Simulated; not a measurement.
# Se_F-Ge_Y (−1) in a 64-atom cell of YF3 (Pnma)

One charge state (−1) of a complex in YF3 (Pnma), run in a cell of 64 host atoms with 1 F and 1 Y taken out and 1 Se and 1 Ge put in.

Method: plane-wave PAW DFT, PBEsol; relaxation and single points of a defect supercell at fixed charge in a uniform background.

## 1. Set-up

The cell holds 64 atoms: 15 Y, 47 F, 1 Ge and 1 Se. Cell: a = 9.320 Å, b = 9.320 Å, c = 8.738 Å, α = 90.0°, β = 90.0°, γ = 85.6°. It derives from YF3 (space group Pnma). Nearest the centre at fractional (0.402, 0.348, 0.662): Se51 at 1.14 Å, Ge37 at 1.14 Å, F41 at 2.27 Å, F58 at 2.27 Å, F63 at 2.29 Å, F47 at 2.29 Å, F56 at 2.70 Å, F11 at 2.93 Å. The cell carries charge −1.

Known beforehand: the electronic dielectric constant, (2.82, 2.74, 2.68), and the static one, (10.04, 9.91, 15.72), computed on the host (DFPT, PBEsol).

The cell's shortest repeat is 8.7 Å.

The total moment is held at 1 μB.

## 2. Relaxing the atoms, PBEsol

The atoms start from small random displacements, which break the site symmetry. Forces are taken at the zone centre alone. The cell holds 1 electron more than the neutral one, with a uniform background that keeps it neutral on the whole. The electron count is odd, so at least one spin is unpaired; this run locks the moment at 1 μB.

File qm1_M1.relax/input.yaml:

```yaml
crystal:
  lattice:
    - [6.33103601, 6.83936156, 0.0]
    - [-6.33103601, 6.83936156, 0.0]
    - [0.0, 0.0, 8.73806166]
  atoms:
    - { symbol: "Y", position: [0.19045052, 0.55954948, 0.46932742] }
    - { symbol: "Y", position: [0.69045052, 0.05954948, 0.46932742] }
    - { symbol: "Y", position: [0.05954948, 0.19045052, 0.21932742] }
    - { symbol: "Y", position: [0.55954948, 0.69045052, 0.21932742] }
    - { symbol: "Y", position: [0.44045052, 0.30954948, 0.28067258] }
    - { symbol: "Y", position: [0.94045052, 0.80954948, 0.28067258] }
    - { symbol: "Y", position: [0.30954948, 0.94045052, 0.03067258] }
    - { symbol: "Y", position: [0.80954948, 0.44045052, 0.03067258] }
    - { symbol: F, position: [0.30095837, 0.13589914, 0.1890046] }
    - { symbol: F, position: [0.80095837, 0.63589914, 0.1890046] }
    - { symbol: F, position: [0.44904163, 0.11410086, 0.4390046] }
    - { symbol: F, position: [0.94904163, 0.61410086, 0.4390046] }
    - { symbol: F, position: [0.36410086, 0.69904163, 0.0609954] }
    - { symbol: F, position: [0.86410086, 0.19904163, 0.0609954] }
    - { symbol: F, position: [0.38589914, 0.55095837, 0.3109954] }
    - { symbol: F, position: [0.88589914, 0.05095837, 0.3109954] }
    - { symbol: F, position: [0.38655222, 0.86344778, 0.29472565] }
    - { symbol: F, position: [0.88655222, 0.36344778, 0.29472565] }
    - { symbol: F, position: [0.36344778, 0.38655222, 0.04472565] }
    - { symbol: F, position: [0.86344778, 0.88655222, 0.04472565] }
    - { symbol: F, position: [0.13655222, 0.11344778, 0.45527435] }
    - { symbol: F, position: [0.63655222, 0.61344778, 0.45527435] }
    - { symbol: F, position: [0.11344778, 0.63655222, 0.20527435] }
    - { symbol: F, position: [0.61344778, 0.13655222, 0.20527435] }
    - { symbol: F, position: [0.11410086, 0.94904163, 0.1890046] }
    - { symbol: F, position: [0.61410086, 0.44904163, 0.1890046] }
    - { symbol: F, position: [0.13589914, 0.80095837, 0.4390046] }
    - { symbol: F, position: [0.63589914, 0.30095837, 0.4390046] }
    - { symbol: F, position: [0.05095837, 0.38589914, 0.0609954] }
    - { symbol: F, position: [0.55095837, 0.88589914, 0.0609954] }
    - { symbol: F, position: [0.19904163, 0.36410086, 0.3109954] }
    - { symbol: F, position: [0.69904163, 0.86410086, 0.3109954] }
    - { symbol: "Y", position: [0.19045052, 0.55954948, 0.96932742] }
    - { symbol: "Y", position: [0.69045052, 0.05954948, 0.96932742] }
    - { symbol: "Y", position: [0.05954948, 0.19045052, 0.71932742] }
    - { symbol: "Y", position: [0.55954948, 0.69045052, 0.71932742] }
    - { symbol: Ge, position: [0.44045052, 0.30954948, 0.78067258] }
    - { symbol: "Y", position: [0.94045052, 0.80954948, 0.78067258] }
    - { symbol: "Y", position: [0.30954948, 0.94045052, 0.53067258] }
    - { symbol: "Y", position: [0.80954948, 0.44045052, 0.53067258] }
    - { symbol: F, position: [0.30095837, 0.13589914, 0.6890046] }
    - { symbol: F, position: [0.80095837, 0.63589914, 0.6890046] }
    - { symbol: F, position: [0.44904163, 0.11410086, 0.9390046] }
    - { symbol: F, position: [0.94904163, 0.61410086, 0.9390046] }
    - { symbol: F, position: [0.36410086, 0.69904163, 0.5609954] }
    - { symbol: F, position: [0.86410086, 0.19904163, 0.5609954] }
    - { symbol: F, position: [0.38589914, 0.55095837, 0.8109954] }
    - { symbol: F, position: [0.88589914, 0.05095837, 0.8109954] }
    - { symbol: F, position: [0.38655222, 0.86344778, 0.79472565] }
    - { symbol: F, position: [0.88655222, 0.36344778, 0.79472565] }
    - { symbol: Se, position: [0.36344778, 0.38655222, 0.54472565] }
    - { symbol: F, position: [0.86344778, 0.88655222, 0.54472565] }
    - { symbol: F, position: [0.13655222, 0.11344778, 0.95527435] }
    - { symbol: F, position: [0.63655222, 0.61344778, 0.95527435] }
    - { symbol: F, position: [0.11344778, 0.63655222, 0.70527435] }
    - { symbol: F, position: [0.61344778, 0.13655222, 0.70527435] }
    - { symbol: F, position: [0.11410086, 0.94904163, 0.6890046] }
    - { symbol: F, position: [0.61410086, 0.44904163, 0.6890046] }
    - { symbol: F, position: [0.13589914, 0.80095837, 0.9390046] }
    - { symbol: F, position: [0.63589914, 0.30095837, 0.9390046] }
    - { symbol: F, position: [0.05095837, 0.38589914, 0.5609954] }
    - { symbol: F, position: [0.55095837, 0.88589914, 0.5609954] }
    - { symbol: F, position: [0.19904163, 0.36410086, 0.8109954] }
    - { symbol: F, position: [0.69904163, 0.86410086, 0.8109954] }
  host:
    repeats: [1, 1, 2]
    atoms:
      - { symbol: "Y", position: [0.19045052, 0.55954948, 0.93865484] }
      - { symbol: "Y", position: [0.69045052, 0.05954948, 0.93865484] }
      # ... 30 more atoms of the perfect host
total_charge: -1
basis:
  ecutwfc: 420
  xc_grid: 2
hamiltonian:
  xc: pbesol
kpoints:
  mp_grid: { grid: [1, 1, 1] }
magnetization:
  spin_polarized: true
  initial_magnetization: 1
  spin_locking: { lock_magnetization: hard }
scf:
  occupations: { method: fixed }
  max_iter: 80
output:
  forces: true
  charged_corrections:
    epsilon: [2.82, 2.74, 2.68]
    static_epsilon: [10.04, 9.91, 15.72]
    defect_position: [0.402248, 0.347752, 0.66232]
relax:
  f_tol: 0.02
  max_steps: 80
  random_displacement: { seed: 5186 }
checkpoint:
  write: "../qm1_M1.relax.run"
  compress: false
  write_wavefunctions: true
  write_every: 100000
```

On the command line:

```bash
dft run input.yaml --threads 4 --pin off --max-ram 6594MiB --backend cpu --events-out ev --progress --plain --runs-dir out
```

Numbers of over 12 decimals in the logs are rounded to 6 here.

The log of the run:

```text
[... repeated set-up lines and file paths are left out, and long positions are rounded to six places ...]
Engine: dft, aarch64-unknown-linux-gnu
Pseudopotentials: kind: paw
Pseudopotential: Y, paw, valence charge 11, recommended cutoff 420 eV (normal), Y.paw
Pseudopotential: F, paw, valence charge 7, recommended cutoff 420 eV (normal), F.paw
Pseudopotential: Ge, paw, valence charge 14, recommended cutoff 420 eV (normal), Ge.paw
Pseudopotential: Se, paw, valence charge 16, recommended cutoff 420 eV (normal), Se.paw
Functional definition: PBEsol
  exchange = pbesol_x
  correlation = pbesol_c
Crystal: 64 atoms, lattice volume = 756.720 Å³
Basis set: ecut = 420 eV, 14795 PW (Γ), exchange–correlation on 128×128×120 points (8 copies of the dense FFT grid, shifted against one another)
Bands: 327, of which v1, the nominal top of the filled ones, is band 263 counted from 1 (262 counted from 0)
Symmetry: 1 space group operations
k-points: 1
Non-local potential: Y, projectors of the file, l = 0: 3, l = 1: 2, l = 2: 2, l = 3: 1
Non-local potential: F, projectors of the file, l = 0: 2, l = 1: 2, l = 2: 1
Non-local potential: Ge, projectors of the file, l = 0: 2, l = 1: 2, l = 2: 3, l = 3: 1
Non-local potential: Se, projectors of the file, l = 0: 2, l = 1: 2, l = 2: 3, l = 3: 1
PAW form: soft (Blöchl's): semilocal exchange-correlation on the pseudo side does not see the compensation charge
PAW frozen core: Y, regenerated for the run's functional, and the local potential with it (the file was generated under x = pbe(κ = 0.804, μ = 0.219515), c = pbe(β = 0.066725))
PAW frozen core: F, regenerated for the run's functional, and the local potential with it (the file was generated under x = pbe(κ = 0.804, μ = 0.219515), c = pbe(β = 0.066725))
PAW frozen core: Ge, regenerated for the run's functional, and the local potential with it (the file was generated under x = pbe(κ = 0.804, μ = 0.219515), c = pbe(β = 0.066725))
PAW frozen core: Se, regenerated for the run's functional, and the local potential with it (the file was generated under x = pbe(κ = 0.804, μ = 0.219515), c = pbe(β = 0.066725))
PAW one-centre angular grid: Y, 590 points (default); XC on 64 Gauss nodes
PAW one-centre angular grid: F, 110 points (default); XC on 64 Gauss nodes
PAW one-centre angular grid: Ge, 590 points (default); XC on 64 Gauss nodes
PAW one-centre angular grid: Se, 590 points (default); XC on 64 Gauss nodes
Initial density: superposition of atomic densities (chi_scale 0.1, normalization cell, long waves kept (reshape's long-wave potential 0.52 eV rms))
Starting moments: Σ|m| = 1 μB on 64 of 64 sites
Initial wavefunctions: pseudopotential atomic-orbital guess
Functional: x = pbesol(κ = 0.804, μ = 0.123457), c = pbesol(β = 0.046)
SCF iter   1: F=—  HF=-104369.372181 eV  |F-HF|=—  |Δ(HF+E_count)|=         —  Δρ=6.35e-2 (↑6.26e-2 ↓6.35e-2)  dr2=1.39e2  dr2_m=1.14e-1  M=1.000 μB ∫|m|=1.083 μB  β_m=0.30  ethr=3.10e-3  ⟨swp⟩=5.0  Hψ=2212  notcnv=0  defer=124
preconditioner: auto → Resta (q_TF=auto, 2.567 Å⁻¹)  ε∞=4.5  [insulator: Δε(μ)=0.133 eV  Ē_g=15.747 eV  n_scr=218 (ndim 8)  ℏωp=29.4 eV  f_vac=0.000  ε∞_Penn≈4.5]
spin=Collinear: Resta preconditioning applied to the charge; magnetization (m = ρ↑ − ρ↓) channel mixes plain (no charge-response kernel on spin).
SCF iter   2: F=—  HF=-104341.886265 eV  |F-HF|=—  |Δ(HF+E_count)|=    2.75e1  Δρ=2.46e-2 (↑2.44e-2 ↓2.46e-2)  dr2=3.37e1  dr2_m=7.66e-2  M=1.000 μB ∫|m|=1.111 μB  β_m=0.40  ethr=3.10e-3  ⟨swp⟩=4.0  Hψ=1247  notcnv=0  defer=124
SCF iter   3: F=—  HF=-104333.496525 eV  |F-HF|=—  |Δ(HF+E_count)|=    8.39e0  Δρ=1.03e-2 (↑1.02e-2 ↓1.03e-2)  dr2=6.91e0  dr2_m=2.82e-2  M=1.000 μB ∫|m|=1.111 μB  β_m=0.59  ethr=3.10e-3  ⟨swp⟩=3.0  Hψ=1009  notcnv=0  defer=121
SCF iter   4: F=—  HF=-104331.440911 eV  |F-HF|=—  |Δ(HF+E_count)|=    2.06e0  Δρ=4.91e-3 (↑3.98e-3 ↓4.91e-3)  dr2=4.66e-1  dr2_m=1.14e-2  M=1.000 μB ∫|m|=1.106 μB  β_m=0.67  ethr=1.32e-3  ⟨swp⟩=3.0  Hψ=1247  notcnv=0  defer=125
SCF iter   5: F=—  HF=-104331.419270 eV  |F-HF|=—  |Δ(HF+E_count)|=   2.16e-2  Δρ=2.18e-3 (↑2.10e-3 ↓2.18e-3)  dr2=1.16e-1  dr2_m=9.06e-4  M=1.000 μB ∫|m|=1.110 μB  β_m=0.69  ethr=8.88e-5  ⟨swp⟩=3.0  Hψ=1214  notcnv=0  defer=125
SCF iter   6: F=—  HF=-104331.420229 eV  |F-HF|=—  |Δ(HF+E_count)|=   9.59e-4  Δρ=5.35e-4 (↑4.88e-4 ↓5.35e-4)  dr2=9.50e-3  dr2_m=1.33e-4  M=1.000 μB ∫|m|=1.111 μB  β_m=0.77  ethr=2.21e-5  ⟨swp⟩=3.0  Hψ=932  notcnv=0  defer=125
SCF iter   7: F=—  HF=-104331.425407 eV  |F-HF|=—  |Δ(HF+E_count)|=   5.18e-3  Δρ=2.98e-4 (↑2.68e-4 ↓2.98e-4)  dr2=1.92e-3  dr2_m=2.50e-5  M=1.000 μB ∫|m|=1.111 μB  β_m=0.77  ethr=1.81e-6  ⟨swp⟩=2.0  Hψ=1183  notcnv=0  defer=125
SCF iter   8: F=—  HF=-104331.426054 eV  |F-HF|=—  |Δ(HF+E_count)|=   6.47e-4  Δρ=1.36e-4 (↑1.05e-4 ↓1.36e-4)  dr2=3.57e-4  dr2_m=8.24e-6  M=1.000 μB ∫|m|=1.110 μB  β_m=0.74  ethr=3.66e-7  ⟨swp⟩=2.0  Hψ=1062  notcnv=0  defer=125
SCF iter   9: F=—  HF=-104331.426097 eV  |F-HF|=—  |Δ(HF+E_count)|=   4.28e-5  Δρ=3.51e-5 (↑3.37e-5 ↓3.51e-5)  dr2=3.02e-5  dr2_m=2.87e-7  M=1.000 μB ∫|m|=1.110 μB  β_m=0.78  ethr=6.79e-8  ⟨swp⟩=2.0  Hψ=1011  notcnv=0  defer=125
SCF iter  10: F=—  HF=-104331.426121 eV  |F-HF|=—  |Δ(HF+E_count)|=   2.38e-5  Δρ=1.73e-5 (↑1.65e-5 ↓1.73e-5)  dr2=6.22e-6  dr2_m=7.36e-8  M=1.000 μB ∫|m|=1.110 μB  β_m=0.73  ethr=1.90e-9  ⟨swp⟩=4.0  Hψ=2237  notcnv=0
SCF iter  11: F=-104331.426123 eV  HF=-104331.426123 eV  |F-HF|=4.02e-7  |Δ(HF+E_count)|=   1.72e-6  Δρ=5.59e-6 (↑5.06e-6 ↓5.59e-6)  dr2=7.72e-7  dr2_m=6.95e-9  M=1.000 μB ∫|m|=1.110 μB  ethr=1.19e-9  ⟨swp⟩=3.0  Hψ=1712  notcnv=0
SCF 1 converged in 11 iterations: F = -104331.426123 eV  dr2 = 7.72e-7
  greatest PAW one-centre occupation: 1.000 electrons in one spin orbital (limit 2), on the Se atom at site 50 (counted from 0), in its partial waves of l = 2
relax step   1: F+E_penalty+E_count = -104331.42612304 eV  Δ(F+E_penalty+E_count) = +0.000e0 eV  max|allowed force component| = 5.167e0 eV/Å  Δτ_max = 0.0000 Å  (11 SCF iters, dr2 threshold 1.00e-5 eV, accepted)
[... the SCF cycles and remarks between the steps are left out from here to the last step ...]
relax step   2: F+E_penalty+E_count = -104334.37266678 eV  Δ(F+E_penalty+E_count) = -2.947e0 eV  max|allowed force component| = 7.662e-1 eV/Å  Δτ_max = 0.1917 Å  (12 SCF iters, dr2 threshold 1.00e-4 eV, accepted)
relax step   3: F+E_penalty+E_count = -104334.71352706 eV  Δ(F+E_penalty+E_count) = -3.409e-1 eV  max|allowed force component| = 8.079e-1 eV/Å  Δτ_max = 0.2000 Å  (8 SCF iters, dr2 threshold 3.67e-5 eV, accepted)
[...]
relax step  10: F+E_penalty+E_count = -104334.90746205 eV  Δ(F+E_penalty+E_count) = -2.694e-2 eV  max|allowed force component| = 1.722e-1 eV/Å  Δτ_max = 0.0989 Å  (9 SCF iters, accepted)
relax step  11: F+E_penalty+E_count = -104334.92787523 eV  Δ(F+E_penalty+E_count) = -2.041e-2 eV  max|allowed force component| = 2.082e-1 eV/Å  Δτ_max = 0.0866 Å  (6 SCF iters, dr2 threshold 2.93e-5 eV, accepted)
relax step  12: F+E_penalty+E_count = -104334.96815396 eV  Δ(F+E_penalty+E_count) = -4.028e-2 eV  max|allowed force component| = 1.943e-1 eV/Å  Δτ_max = 0.1404 Å  (5 SCF iters, dr2 threshold 4.33e-5 eV, accepted)
relax step  13: F+E_penalty+E_count = -104334.97641631 eV  Δ(F+E_penalty+E_count) = -8.262e-3 eV  max|allowed force component| = 1.128e-1 eV/Å  Δτ_max = 0.0405 Å  (5 SCF iters, dr2 threshold 3.29e-5 eV, accepted)
relax step  14: F+E_penalty+E_count = -104334.98053015 eV  Δ(F+E_penalty+E_count) = -4.114e-3 eV  max|allowed force component| = 4.123e-2 eV/Å  Δτ_max = 0.0223 Å  (6 SCF iters, dr2 threshold 4.28e-6 eV, accepted)
relax step  15: F+E_penalty+E_count = -104334.98200067 eV  Δ(F+E_penalty+E_count) = -1.471e-3 eV  max|allowed force component| = 4.129e-2 eV/Å  Δτ_max = 0.0278 Å  (7 SCF iters, accepted)
SCF iter   1: F=—  HF=-104334.981741 eV  |F-HF|=—  |Δ(HF+E_count)|=         —  Δρ=3.79e-4 (↑2.98e-4 ↓3.79e-4)  dr2=1.83e-3  dr2_m=7.29e-5  M=1.000 μB ∫|m|=1.105 μB  β_m=0.30  ethr=4.94e-6  ⟨swp⟩=6.0  Hψ=1397  notcnv=0  defer=125
SCF iter   2: F=—  HF=-104334.981415 eV  |F-HF|=—  |Δ(HF+E_count)|=   3.26e-4  Δρ=2.56e-4 (↑2.00e-4 ↓2.56e-4)  dr2=8.00e-4  dr2_m=3.63e-5  M=1.000 μB ∫|m|=1.105 μB  β_m=0.58  ethr=3.49e-7  ⟨swp⟩=2.0  Hψ=1188  notcnv=0  defer=123
SCF iter   3: F=—  HF=-104334.981212 eV  |F-HF|=—  |Δ(HF+E_count)|=   2.03e-4  Δρ=3.40e-5 (↑3.14e-5 ↓3.40e-5)  dr2=2.18e-5  dr2_m=7.95e-7  M=1.000 μB ∫|m|=1.105 μB  β_m=0.60  ethr=1.52e-7  ⟨swp⟩=2.0  Hψ=1065  notcnv=0  defer=120
SCF iter   4: F=—  HF=-104334.982659 eV  |F-HF|=—  |Δ(HF+E_count)|=   1.45e-3  Δρ=1.44e-5 (↑1.44e-5 ↓1.43e-5)  dr2=4.27e-6  dr2_m=1.08e-7  M=1.000 μB ∫|m|=1.105 μB  β_m=0.72  ethr=4.15e-9  ⟨swp⟩=2.0  Hψ=1021  notcnv=0  defer=118
SCF iter   5: F=—  HF=-104334.982659 eV  |F-HF|=—  |Δ(HF+E_count)|=   1.50e-7  Δρ=3.07e-6 (↑2.94e-6 ↓3.07e-6)  dr2=3.02e-7  dr2_m=2.76e-9  M=1.000 μB ∫|m|=1.105 μB  β_m=0.78  ethr=8.14e-10  ⟨swp⟩=2.0  Hψ=984  notcnv=0  defer=118
SCF iter   6: F=-104334.982659 eV  HF=-104334.982659 eV  |F-HF|=3.13e-8  |Δ(HF+E_count)|=   1.34e-8  Δρ=1.61e-6 (↑1.59e-6 ↓1.61e-6)  dr2=6.12e-8  dr2_m=4.94e-10  M=1.000 μB ∫|m|=1.105 μB  ethr=1.90e-11  ⟨swp⟩=4.0  Hψ=2237  notcnv=0
SCF 16 converged in 6 iterations: F = -104334.982659 eV  dr2 = 6.12e-8
relax step  16: F+E_penalty+E_count = -104334.98265886 eV  Δ(F+E_penalty+E_count) = -6.582e-4 eV  max|allowed force component| = 1.274e-2 eV/Å  Δτ_max = 0.0095 Å  (6 SCF iters, accepted)
NSCF: frozen V_eff on 1 k-points
the band table was solved once a step of the walk had ended and its energy, with any forces and stress, was formed, with the checks that follow a solve (2603 applications of the Hamiltonian). They found nothing against the state; [...]
SCF converged after 6 iterations
Stability checked in part: among states of this total moment the steps that led to this state did not find it unstable. No probe was made; neither looks for a lower state of another moment (fixed_total_moment; see scf.lower_state_search)
Magnetization: 1.0000 μB (263.0000 up, 262.0000 down)
Absolute magnetization: 1.0734 μB (∫|ρ↑−ρ↓|, with the PAW one-centre terms)
Spin contamination: 0.0020 ħ² per cell (⟨S²⟩ above its minimum at these occupations)
Per-site moments (μB) at R_I (Å): [(0.00187359, 0.920583), (0.000665524, 0.913002), (0.000163929, 0.929455), [... 61 left out ...]
Free energy (F): -104334.982659 eV
Harris-Foulkes:  -104334.982659 eV  (|F-HF|=3.13e-8)
Internal energy: -104334.982659 eV  (E = F + TS)
E sigma→0 (E₀):  -104334.982659 eV
Fermi energy:    8.994955 (↑ 8.994955, ↓ 8.816061) eV
--- Per-component energies (eV) ---
  E_band       = -2841.413616
  E_kinetic    = 14553.059000
  E_local      = -36016.867390  (includes V_loc(G=0)·N_el)
  E_nonlocal   = 4059.348581
  E_hartree    = 13263.970275
  E_xc         = -6493.459581
  E_vxc        = -7960.241358  (∫ρ·V_xc dr)
  E_paw        = -54551.144906  (= ΣΔE_a)
  E_vpaw       = -4004.742739  (= ΣTr[D̂ρ^β])
  E_aug_tail   = 0.095779  (compensation charges beyond the density's cutoff)
  E_ewald      = -39156.137199
  E_core_change = 6.152782  (= ΣΔE_core)
  E_smearing   = -0.000000  (= −TS)
  E_closure    = 0.000000  (closes the sum)
  E_deformation_potential = -16.985463  (in the stress; not in F)
  Σ components = -104334.982659   (vs F -104334.982659, Δ=0.00e0)
--- Forces (eV/Å), atoms counted from 1 ---
  atom   1  Y     -0.00316496     0.00271756     0.00161012
  atom   2  Y     -0.00103216    -0.00058450     0.00580742
  [... 8 atoms left out ...]
  atom  11  F      0.00372247     0.00042340    -0.00620588
  [... 16 atoms left out ...]
  atom  28  F      0.00379205    -0.00309227    -0.00257344
  [... 8 atoms left out ...]
  atom  37  Ge     0.00212288    -0.00617959    -0.01274242
  [... 3 atoms left out ...]
  atom  41  F      0.00304602     0.00991187     0.00940188
  [... 5 atoms left out ...]
  atom  47  F      0.00200733    -0.00185546     0.00973067
  [... 3 atoms left out ...]
  atom  51  Se     0.00024685    -0.00228623    -0.00242958
  [... 4 atoms left out ...]
  atom  56  F     -0.00730385    -0.00158737     0.00709778
  [... 1 atom left out ...]
  atom  58  F      0.00545996     0.00060155     0.00600503
  [... 4 atoms left out ...]
  atom  63  F      0.00058981     0.00225775     0.00515640
  [... 1 atom left out ...]
  max |Σ_I F_I| component: 1.10e-4 eV/Å
--- Charged-cell corrections in eV (Makov–Payne, q = -1.000 e, ε = [10.040, 9.910, 15.720]) ---
  F (periodic)     = -104334.982659  (uncorrected; the corrections below are reported, never added to it)
  E_corr1          = +0.187644  (monopole, q²α_M/2ε̄L, of the cell on which ε is isotropic)
  F Makov-Payne    = -104334.795015  (F + E_corr1; no measured alignment; for a localised charge, not one spread in a band: unchecked)
  no potential alignment in this run, which stands beside a crystal: run the host's input off dft write-host-input, and read the two finished runs by dft place-levels (neither reads a slab, a wire or a sheet, whose cell leaves a vacuum)
--- Band table (eV) ---
  k-point 0 ↑: bands = ["-37.1108", "-37.0394", "-37.0205", "-36.7990", [... 319 left out ...] "15.7651", "15.7916", "15.8282", "15.8745"]
  k-point 0 ↓: bands = ["-37.0276", "-36.9739", "-36.9545", "-36.7847", [... 319 left out ...] "15.7742", "15.7994", "15.8358", "15.8852"]
--- Relaxed structure (16 steps of the walk, 14 accepted, 0 SCFs on fresh bases) ---
  F+E_penalty+E_count = -104334.98265886 eV   max|allowed force component| = 1.274e-2 eV/Å
  atoms:
    - { symbol: Y, position: [0.175900, 0.569394, 0.454969] }
    - { symbol: Y, position: [0.690934, 0.057260, 0.468927] }
    [... 8 atoms left out ...]
    - { symbol: F, position: [0.452295, 0.107376, 0.432760] }
    [... 16 atoms left out ...]
    - { symbol: F, position: [0.656333, 0.290649, 0.421500] }
    [... 8 atoms left out ...]
    - { symbol: Ge, position: [0.441183, 0.271918, 0.786522] }
    [... 3 atoms left out ...]
    - { symbol: F, position: [0.305768, 0.126969, 0.696795] }
    [... 5 atoms left out ...]
    - { symbol: F, position: [0.380747, 0.577757, 0.825922] }
    [... 3 atoms left out ...]
    - { symbol: Se, position: [0.407456, 0.407553, 0.561377] }
    [... 4 atoms left out ...]
    - { symbol: F, position: [0.606238, 0.132652, 0.711169] }
    [... 1 atom left out ...]
    - { symbol: F, position: [0.655135, 0.455440, 0.719329] }
    [... 4 atoms left out ...]
    - { symbol: F, position: [0.189862, 0.361134, 0.814352] }
    [... 1 atom left out ...]
```

It took 2.7 min on 4 threads of Arm Neoverse V2, shared host; peak memory 1.8 GiB.

(Part 1 of 3 ends here.)

[Logs are printed without paths, hosts, clocks, repeated set-up lines and the standing remarks that a program may print on its own settings, such as how far it seeks lower states.]

[Hosts, paths, dates, database ids (printed as entryN), source tags and the programs' standing remarks are cut or masked in the printed files.]

[A defect's name tells the site on which it was built; relaxed atoms can leave that site.]

[For some hosts the program warned that the k-mesh of the response run may be too coarse for force constants and the static dielectric constant; such warnings are not shown here.]
